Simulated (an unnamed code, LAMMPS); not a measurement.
# Glassy 63SiO2-23Al2O3-7K2O-7BaO (mol %) (146 atoms): cheaper and dearer calculations compared

Aim: see how far forces, energy, pressure and gap of glassy 63SiO2-23Al2O3-7K2O-7BaO (mol %) (146 atoms) move when the settings change, and what each change costs. A setting counts as converged where the r.m.s. difference of forces stays under 1 % of the r.m.s. force.

Calculated with the unnamed code; Kohn-Sham DFT, PBE, PAW (set soft_2), plane waves.

## (1) Set-up

The cell holds 146 atoms: 27 Si, 20 Al, 6 K, 3 Ba and 90 O. Its edges and angles: a = 12.519 Å, b = 12.519 Å, c = 12.519 Å, α = 90.0°, β = 90.0°, γ = 90.0°. 146 atoms (27 Si, 20 Al, 6 K, 3 Ba, 90 O) placed at random at 2.72 g/cm³, melted at 4000 K for 10 ps at fixed volume with the Morse and Coulomb pair potential with partial charges (Pedone, Malavasi, Menziani, Cormack and Segre, J. Phys. Chem. B 110, 11780 (2006)). Quenched from 4000 K to 300 K at 250 K/ps and fixed volume, held 10 ps at zero pressure, then minimised at fixed cell.

Limits known from the start: The quench rate of 250 K/ps is many orders above laboratory rates, so the cell is likely richer in defects and strain than a real sample. The starting topology of bonds comes from the classical model, and needn't be the one that DFT or experiment would give. Only the Γ point is sampled, in a cell whose shortest periodic width is 13 Å. Spin–orbit coupling is left out, which matters for the levels of the heavy elements.

## (2) Making the structure

A classical potential supplies the starting structure, since it reaches far longer times than DFT.

This step: classical MD, Morse and Coulomb pair potential with partial charges (Pedone, Malavasi, Menziani, Cormack and Segre, J. Phys. Chem. B 110, 11780 (2006)) (LAMMPS 22 Jul 2025 - Update 4).

File in.lmp:

```
# melt-quench of Si27Al20K6Ba3O90
units metal
atom_style charge
boundary p p p
region box block 0 12.7319 0 12.7319 0 12.7319
create_box 5 box
mass 1 28.0850   # Si
mass 2 26.9815   # Al
mass 3 39.0983   # K
mass 4 137.3270   # Ba
mass 5 15.9990   # O
create_atoms 1 random 27 55086 NULL overlap 1.5 maxtry 2000
create_atoms 2 random 20 55093 NULL overlap 1.5 maxtry 2000
create_atoms 3 random 6 55100 NULL overlap 1.5 maxtry 2000
create_atoms 4 random 3 55107 NULL overlap 1.5 maxtry 2000
create_atoms 5 random 90 55114 NULL overlap 1.5 maxtry 2000
pair_style hybrid/overlay pedone 5.5 coul/long 8.0
pair_coeff * * coul/long
pair_coeff 1 5 pedone 0.340554 2.006700 2.100000 1   # Si-O
pair_coeff 2 5 pedone 0.361581 1.900442 2.164818 0.9   # Al-O
pair_coeff 3 5 pedone 0.011612 2.062605 3.305308 5   # K-O
pair_coeff 4 5 pedone 0.065011 1.547596 3.393410 5   # Ba-O
pair_coeff 5 5 pedone 0.042395 1.379316 3.618701 22   # O-O
set type 1 charge 2.4
set type 2 charge 1.8
set type 3 charge 0.6
set type 4 charge 1.2
set type 5 charge -1.2
kspace_style pppm 1.0e-4
neigh_modify delay 0 every 1 check yes
thermo_style custom step time temp pe press density
thermo_modify norm yes
timestep 0.002
thermo 100
# [... 18 lines left out ...]
thermo 1666
fix md all npt temp 300 300 0.2 iso 0 0 2
run 5000 post no
unfix md
thermo 100
min_style cg
minimize 0 1e-3 2000 20000
write_dump all custom glass.dump id type xs ys zs modify sort id
```

Started as:

```console
$ lmp -in in.lmp -log none -nocite
```

Numbers of over 12 decimals in the logs are rounded to 6 here.

Output:

```text
LAMMPS (22 Jul 2025 - Update 4)
Created orthogonal box = (0 0 0) to (12.7319 12.7319 12.7319)
Created 27 atoms
Created 20 atoms
Created 6 atoms
Created 3 atoms
Created 90 atoms
PPPM initialization ...
  G vector (1/distance) = 0.38857125
  grid = 15 15 15
  estimated relative force accuracy = 4.1242153e-05
   Step          Time           Temp          PotEng         Press         Density
         0   0              0             -0.87914063     635556.32      2.7230263
        78   0.156          0             -14.71043      -11783.21       2.7230263
Minimization stats:
[... 38 lines left out ...]
     18326   36.652         289.51812     -14.938531     -1444.8866      2.8501486
     18400   36.8           301.62401     -14.939907      5159.3905      2.8643183
   Step          Time           Temp          PotEng         Press         Density
     18400   36.8           301.62401     -14.939909      5157.84        2.8643183
     18417   36.834         301.62401     -14.978824      2110.9901      2.8643183
Minimization stats:
  Stopping criterion = linesearch alpha is zero
  Energy initial, next-to-last, final =
     -14.9399085505896  -14.9788237373258  -14.9788237373258
  Force two-norm initial, final = 17.064245 0.62003053
  Iterations, force evaluations = 17 65
```

## (3) Plane-wave single point

The first run fixes the reference, at a cutoff of 420 eV.

File input.yaml:

```yaml
crystal:
  lattice:
    - [12.51901, 0.0, 0.0]
    - [0.0, 12.51901, 0.0]
    - [0.0, 0.0, 12.51901]
  atoms:
    - { symbol: Si, position: [0.46223, 0.25459, 0.01323] }
    - { symbol: Si, position: [0.53225, 0.29551, 0.43608] }
    - { symbol: Si, position: [0.25958, 0.75732, 0.04447] }
    - { symbol: Si, position: [0.04306, 0.5733, 0.54589] }
    - { symbol: Si, position: [0.7632, 0.45858, 0.88425] }
    - { symbol: Si, position: [0.0203, 0.73426, 0.12876] }
    - { symbol: Si, position: [0.53033, 0.9932, 0.05414] }
    - { symbol: Si, position: [0.00367, 0.1179, 0.69836] }
    - { symbol: Si, position: [0.69801, 0.15116, 0.15116] }
    - { symbol: Si, position: [0.96206, 0.96209, 0.23298] }
    - { symbol: Si, position: [0.28073, 0.47682, 0.2663] }
    - { symbol: Si, position: [0.29411, 0.26955, 0.8283] }
    - { symbol: Si, position: [0.2156, 0.19884, 0.60816] }
    - { symbol: Si, position: [0.40334, 0.17862, 0.25113] }
    - { symbol: Si, position: [0.46425, 0.78965, 0.19524] }
    - { symbol: Si, position: [0.68249, 0.90287, 0.6716] }
    - { symbol: Si, position: [0.19249, 0.95143, 0.27331] }
    - { symbol: Si, position: [0.049, 0.56835, 0.31046] }
    - { symbol: Si, position: [0.61366, 0.61878, 0.11797] }
    - { symbol: Si, position: [0.23669, 0.54582, 0.91285] }
    - { symbol: Si, position: [0.18402, 0.24878, 0.20937] }
    - { symbol: Si, position: [0.58564, 0.50485, 0.72333] }
    - { symbol: Si, position: [0.27646, 0.83583, 0.6543] }
    - { symbol: Si, position: [0.82732, 0.67349, 0.97475] }
    - { symbol: Si, position: [0.86055, 0.88336, 0.83842] }
    - { symbol: Si, position: [0.46594, 0.30389, 0.66963] }
    - { symbol: Si, position: [0.80659, 0.24804, 0.75265] }
    - { symbol: Al, position: [0.1301, 0.187, 0.96393] }
    - { symbol: Al, position: [0.30226, 0.806, 0.38956] }
    - { symbol: Al, position: [0.3547, 0.59472, 0.70189] }
    - { symbol: Al, position: [0.66893, 0.1133, 0.92178] }
    - { symbol: Al, position: [0.75154, 0.02081, 0.35396] }
    [... 108 atom lines left out ...]
    - { symbol: O, position: [0.23456, 0.31563, 0.56705] }
    - { symbol: O, position: [0.76189, 0.24481, 0.63511] }
    - { symbol: O, position: [0.79632, 0.07481, 0.4727] }
    - { symbol: O, position: [0.72489, 0.40631, 0.9908] }
    - { symbol: O, position: [0.92577, 0.04762, 0.6329] }
    - { symbol: O, position: [0.00527, 0.64645, 0.2211] }
kpoints:
  mp_grid: { grid: [1, 1, 1] }
hamiltonian:
  xc: pbe
scf:
  occupations: { method: fixed }
output:
  forces: true
  stress: true
  populations: true
  dos:
    method: { smearing: { sigma: 0.1 } }
    de: 0.1
    projected: { site_lists: { Al: [Al], Ba: [Ba], K: [K], O: [O], Si: [Si] } }
  eigenvalues: true
  write_density: true
  write_potential: true
  volumetric_format: npy
```

Started as:

```console
$ dft run input.yaml --threads 4 --pin off --max-ram 8192MiB --backend cpu --events-out ev --progress --plain --runs-dir out
```

Output:

```text
Engine: dft, aarch64-unknown-linux-gnu
Pseudopotentials: kind: paw
Pseudopotential: Si, paw, valence charge 4, recommended cutoff 420 eV (normal), Si.paw
Pseudopotential: Al, paw, valence charge 3, recommended cutoff 420 eV (normal), Al.paw
Pseudopotential: K, paw, valence charge 9, recommended cutoff 420 eV (normal), K.paw
Pseudopotential: Ba, paw, valence charge 10, recommended cutoff 420 eV (normal), Ba.paw
Pseudopotential: O, paw, valence charge 6, recommended cutoff 420 eV (normal), O.paw
[... 5 lines on functional and potentials left out ...]
Crystal: 146 atoms, lattice volume = 1962.049 Å³
Basis set: ecut = 420 eV, 38401 PW (Γ), exchange–correlation on 180×180×180 points (8 copies of the dense FFT grid, shifted against one another)
Bands: 542, of which v1, the nominal top of the filled ones, is band 396 counted from 1 (395 counted from 0)
Symmetry: 1 space group operations
Space group: P1 (ITA 1), of the structure as read, at distance tolerance 1.3e-4 Å
k-points: 1
[... 11 lines on functional and potentials left out ...]
Initial density: superposition of atomic densities (neutral atoms: chi_scale 0, normalization atom), corrected by the library's trained network
Initial wavefunctions: pseudopotential atomic-orbital guess
Functional: x = pbe(κ = 0.804, μ = 0.219515), c = pbe(β = 0.066725)
SCF iter   1: F=—  HF=-106231.770112 eV  |F-HF|=—  |Δ(HF+E_count)|=         —  Δρ=2.05e-3  dr2=1.26e-1  ethr=1.77e-3  ⟨swp⟩=5.0  Hψ=2104  notcnv=0  defer=143
preconditioner: auto → Resta (q_TF=auto, 2.345 Å⁻¹)  ε∞=3.2  [insulator: Δε(μ)=3.354 eV  Ē_g=15.736 eV  n_scr=436 (ndim 8)  ℏωp=23.3 eV  f_vac=0.111  ε∞_Penn≈3.2]
SCF iter   2: F=—  HF=-106231.770583 eV  |F-HF|=—  |Δ(HF+E_count)|=   4.72e-4  Δρ=1.07e-3  dr2=3.24e-2  ethr=1.59e-5  ⟨swp⟩=3.0  Hψ=925  notcnv=0  defer=144
SCF iter   3: F=—  HF=-106231.771791 eV  |F-HF|=—  |Δ(HF+E_count)|=   1.21e-3  Δρ=5.09e-4  dr2=8.11e-3  ethr=4.10e-6  ⟨swp⟩=3.0  Hψ=705  notcnv=0  defer=144
SCF iter   4: F=—  HF=-106231.770709 eV  |F-HF|=—  |Δ(HF+E_count)|=   1.08e-3  Δρ=1.59e-4  dr2=6.17e-4  ethr=1.02e-6  ⟨swp⟩=2.0  Hψ=706  notcnv=0  defer=144
SCF iter   5: F=—  HF=-106231.770765 eV  |F-HF|=—  |Δ(HF+E_count)|=   5.55e-5  Δρ=9.82e-5  dr2=1.65e-4  ethr=7.79e-8  ⟨swp⟩=2.0  Hψ=710  notcnv=0  defer=144
SCF iter   6: F=—  HF=-106231.770759 eV  |F-HF|=—  |Δ(HF+E_count)|=   5.66e-6  Δρ=3.18e-5  dr2=1.86e-5  ethr=2.08e-8  ⟨swp⟩=2.0  Hψ=714  notcnv=0  defer=143
SCF iter   7: F=—  HF=-106231.775328 eV  |F-HF|=—  |Δ(HF+E_count)|=   4.57e-3  Δρ=1.06e-5  dr2=2.20e-6  ethr=2.34e-9  ⟨swp⟩=2.0  Hψ=938  notcnv=0  defer=143
SCF iter   8: F=—  HF=-106231.775330 eV  |F-HF|=—  |Δ(HF+E_count)|=   1.75e-6  Δρ=7.34e-6  dr2=8.71e-7  ethr=2.78e-10  ⟨swp⟩=2.0  Hψ=786  notcnv=0  defer=143
SCF iter   9: F=-106231.775330 eV  HF=-106231.775330 eV  |F-HF|=2.72e-8  |Δ(HF+E_count)|=   1.20e-8  Δρ=1.48e-6  dr2=4.44e-8  ethr=1.26e-11  ⟨swp⟩=22.0  Hψ=6056  notcnv=0
SCF 1 converged in 9 iterations: F = -106231.775330 eV  dr2 = 4.44e-8
  greatest PAW one-centre occupation: 0.988 electrons in one spin orbital (limit 2), on the K atom at site 51 (counted from 0), in its partial waves of l = 0
SCF converged after 9 iterations
Free energy (F): -106231.775330 eV
Harris-Foulkes:  -106231.775330 eV  (|F-HF|=2.72e-8)
Internal energy: -106231.775330 eV  (E = F + TS)
E sigma→0 (E₀):  -106231.775330 eV
Fermi energy:    4.814666 eV
--- Per-component energies (eV) ---
  E_band       = -3074.787235
  E_kinetic    = 19900.642324
  E_local      = -50005.759896  (includes V_loc(G=0)·N_el)
  E_nonlocal   = 5444.806819
  E_hartree    = 18595.224785
  E_xc         = -10351.523208
  E_vxc        = -11856.205970  (∫ρ·V_xc dr)
  E_paw        = -57888.802519  (= ΣΔE_a)
  E_vpaw       = -3748.943937  (= ΣTr[D̂ρ^β])
  E_aug_tail   = 0.230578  (compensation charges beyond the density's cutoff)
  E_ewald      = -31926.594213
  E_smearing   = -0.000000  (= −TS)
  E_closure    = -0.000000  (closes the sum)
  Σ components = -106231.775330   (vs F -106231.775330, Δ=0.00e0)
--- Forces (eV/Å), atoms counted from 1 ---
  atom   1  Si     1.11847317    -0.30087258     0.44091167
  atom   2  Si    -0.44754902    -0.96281271     1.65723070
  atom   3  Si     0.63862179     0.19302393     0.04173603
  atom   4  Si    -0.12479307    -1.31670440    -1.41189936
  atom   5  Si    -1.34023253    -0.16469082     0.29714844
  atom   6  Si     0.45888131     0.75471103     0.17929101
  atom   7  Si     0.31748580     0.39569803    -0.24935584
  atom   8  Si     1.29328993    -0.19209863    -0.45166964
  atom   9  Si    -0.74666202    -1.29060213    -1.29654285
  atom  10  Si     0.69971260    -0.47554301    -0.87634928
  atom  11  Si    -0.54954411    -0.91828102    -0.43051971
  atom  12  Si     0.29000094    -0.78154179    -1.52357776
  atom  13  Si    -0.02482456     0.10025209     2.03156752
  atom  14  Si     0.00180320     0.40893148    -0.02676091
[...]
atom 145  O     -0.73973674     0.01360385    -0.52607296
  atom 146  O     -1.06654253     0.41851363    -0.40483845
  max |Σ_I F_I| component: 1.11e-4 eV/Å
--- Stress (GPa, compression-positive) ---
        8.339545      -0.520163       1.256824
       -0.520170       8.844339      -0.710853
        1.256816      -0.710858       7.014924
  P = ⅓ Tr σ = 8.0663 GPa (80.663 kbar)
--- Band table (eV) ---
  k-point 0: bands = ["-24.9153", "-24.7778", "-24.3786", "-24.3251", [... 526 levels ...], "13.7500", "13.7681", "13.7953", "13.8075", "13.8365", "13.8595", "13.8901", "13.9345", "13.9499", "13.9531", "13.9746", "13.9971"]
--- Löwdin populations: 146 sites ---
  site symbol       q [e]
     0     Si      2.2197
     1     Si      2.2384
     2     Si      2.2407
[...]
145      O      6.8188
  spilling = 0.011322 (of n_electrons = 792.000000)
```

Wall time 2.1 min (4 threads of Arm Neoverse N1, shared host); peak memory 3.1 GiB.

Read from the output:

| Property | Result |
| --- | --- |
| free energy | -106231.7753 eV |
| free energy per atom | -727.6149 eV/atom |
| SCF cycles | 9 |
| pressure | 8.066 GPa |
| r.m.s. force component | 0.7579 eV/Å |
| longest force | 2.944 eV/Å |
| Fermi energy | 4.815 eV |
| gap (highest filled to lowest empty level) | 3.091 eV |
| spilling of the projection | 0.01132 |

The r.m.s. force component of 0.76 eV/Å and the pressure of 8.1 GPa set the scale for the differences below.

## (4) Dispersion D3(BJ)+ATM

Semilocal functionals miss long-range dispersion, so a term for it is added. Such a term doesn't depend on the density, so the levels stay.

This step: Kohn-Sham DFT, PBE+D3(BJ) with three-body term, PAW (set soft_2), plane waves (unnamed code).

input.yaml, the sections that differ from step 3:

```yaml
hamiltonian:
  xc: pbe
  dispersion: d3bjatm
output:
  forces: true
  stress: true
  populations: true
  dos:
    method: { smearing: { sigma: 0.08 } }
    de: 0.1
    projected: { site_lists: { Al: [Al], Ba: [Ba], K: [K], O: [O], Si: [Si] } }
  eigenvalues: true
# crystal, kpoints, scf: as in step 3
```

Output:

```text
[...]
Crystal: 146 atoms, lattice volume = 1962.049 Å³
Basis set: ecut = 420 eV, 38401 PW (Γ), exchange–correlation on 180×180×180 points (8 copies of the dense FFT grid, shifted against one another)
Bands: 542, of which v1, the nominal top of the filled ones, is band 396 counted from 1 (395 counted from 0)
Symmetry: 1 space group operations
[...]
k-points: 1
[...]
SCF iter   1: F=—  HF=-106253.755441 eV  |F-HF|=—  |Δ(HF+E_count)|=         —  Δρ=2.05e-3  dr2=1.26e-1  ethr=1.77e-3  ⟨swp⟩=5.0  Hψ=2104  notcnv=0  defer=143
[...]
SCF iter   8: F=—  HF=-106253.760659 eV  |F-HF|=—  |Δ(HF+E_count)|=   1.75e-6  Δρ=7.34e-6  dr2=8.71e-7  ethr=2.78e-10  ⟨swp⟩=2.0  Hψ=786  notcnv=0  defer=143
SCF iter   9: F=-106253.760659 eV  HF=-106253.760659 eV  |F-HF|=2.72e-8  |Δ(HF+E_count)|=   1.17e-8  Δρ=1.47e-6  dr2=4.44e-8  ethr=1.26e-11  ⟨swp⟩=19.0  Hψ=4483  notcnv=0
SCF 1 converged in 9 iterations: F = -106253.760659 eV  dr2 = 4.44e-8
[...]
SCF converged after 9 iterations
Free energy (F): -106253.760659 eV
[...]
Internal energy: -106253.760659 eV  (E = F + TS)
E sigma→0 (E₀):  -106253.760659 eV
Fermi energy:    4.814666 eV
[...]
Σ components = -106253.760659   (vs F -106253.760659, Δ=0.00e0)
--- Forces (eV/Å), atoms counted from 1 ---
  atom   1  Si     1.10507627    -0.30529429     0.44281308
  atom   2  Si    -0.45533835    -0.96953057     1.64931165
  atom   3  Si     0.64537661     0.19008836     0.07095977
  atom   4  Si    -0.09554816    -1.31350150    -1.42389969
[...]
atom 146  O     -1.06188832     0.42066098    -0.40447706
  max |Σ_I F_I| component: 1.11e-4 eV/Å
--- Stress (GPa, compression-positive) ---
        6.562743      -0.524441       1.264497
       -0.524448       7.068951      -0.709134
        1.264490      -0.709139       5.241479
  P = ⅓ Tr σ = 6.2911 GPa (62.911 kbar)
--- Band table (eV) ---
[...]
--- Löwdin populations: 146 sites ---
  site symbol       q [e]
     0     Si      2.2197
     1     Si      2.2384
     2     Si      2.2407
[...]
145      O      6.8188
  spilling = 0.011322 (of n_electrons = 792.000000)
```

It took 2.1 min on 4 threads; peak memory 3.1 GiB.

Forces differ from the reference by 8.6 meV/Å r.m.s., 1.1 % of their size; the pressure by -1.8 GPa.

## (5) Functional r2SCAN (500 eV)

The meta-GGA r2SCAN uses the kinetic energy density as well as the density and its gradient. Besides, the cutoff goes from 420 to 500 eV.

This step: Kohn-Sham DFT, r2SCAN, PAW (set soft_2), plane waves (unnamed code).

Edit input.yaml of step 4 so:

```diff
@@ -10,4 +10,3 @@
 hamiltonian:
-  xc: pbe
-  dispersion: d3bjatm
+  xc: r2scan
 scf:
@@ -19,3 +18,3 @@
   dos:
-    method: { smearing: { sigma: 0.08 } }
+    method: { smearing: { sigma: 0.15 } }
     de: 0.1
```

Output:

```text
[...]
Crystal: 146 atoms, lattice volume = 1962.049 Å³
Basis set: ecut = 500 eV, 49557 PW (Γ), exchange–correlation on 384×384×384 points (64 copies of the dense FFT grid, shifted against one another)
Bands: 542, of which v1, the nominal top of the filled ones, is band 396 counted from 1 (395 counted from 0)
Symmetry: 1 space group operations
[...]
k-points: 1
[...]
SCF iter   1: F=—  HF=-106577.025029 eV  |F-HF|=—  |Δ(HF+E_count)|=         —  Δρ=7.32e-3  dr2=1.16e0  dr2_τ=1.13e1  ethr=1.77e-3  ⟨swp⟩=5.0  Hψ=2104  notcnv=0  defer=143
[...]
SCF iter   8: F=—  HF=-106581.244679 eV  |F-HF|=—  |Δ(HF+E_count)|=   1.99e-6  Δρ=5.90e-6  dr2=8.17e-7  dr2_τ=6.45e-8  ethr=7.01e-10  ⟨swp⟩=2.0  Hψ=791  notcnv=0  defer=142
SCF iter   9: F=-106581.244679 eV  HF=-106581.244679 eV  |F-HF|=3.84e-8  |Δ(HF+E_count)|=   2.60e-7  Δρ=1.88e-6  dr2=7.51e-8  dr2_τ=7.49e-9  ethr=1.26e-11  ⟨swp⟩=20.0  Hψ=4541  notcnv=0
SCF 1 converged in 9 iterations: F = -106581.244679 eV  dr2 = 7.51e-8
[...]
SCF converged after 9 iterations
Free energy (F): -106581.244679 eV
[...]
Internal energy: -106581.244679 eV  (E = F + TS)
E sigma→0 (E₀):  -106581.244679 eV
Fermi energy:    4.436722 eV
[...]
Σ components = -106581.244679   (vs F -106581.244679, Δ=0.00e0)
--- Forces (eV/Å), atoms counted from 1 ---
  atom   1  Si     1.18095245    -0.26191825     0.43576572
  atom   2  Si    -0.38014626    -0.91842173     1.74270800
  atom   3  Si     0.64711011     0.21034792    -0.04441933
  atom   4  Si    -0.14043415    -1.32504322    -1.50862680
[...]
atom 146  O     -0.87433327     0.45745340    -0.38636065
  max |Σ_I F_I| component: 1.08e-4 eV/Å
--- Stress (GPa, compression-positive) ---
        3.719932      -0.542291       1.327595
       -0.542260       4.392128      -0.773903
        1.327586      -0.773896       2.605125
  P = ⅓ Tr σ = 3.5724 GPa (35.724 kbar)
--- Band table (eV) ---
[...]
--- Löwdin populations: 146 sites ---
  site symbol       q [e]
     0     Si      2.1515
     1     Si      2.1732
     2     Si      2.1726
[...]
145      O      6.8518
  spilling = 0.011321 (of n_electrons = 792.000000)
```

Run time: 3.8 min. Hardware: 4 threads; peak memory 5.9 GiB; 13 min of CPU time.

Forces differ from the reference by 122 meV/Å r.m.s., 16 % of their size; the pressure by -4.5 GPa and the gap by +0.53 eV. It took 3.8 min and 9 cycles; the reference's time can't be set against it, since the two runs asked for unlike analyses.

[end of part 1 of 3]

[Logs are printed without paths, hosts, clocks, repeated set-up lines and the standing remarks that a program may print on its own settings, such as how far it seeks lower states.]

[Hosts, paths, dates, database ids (printed as entryN), source tags and the programs' standing remarks are cut or masked in the printed files.]
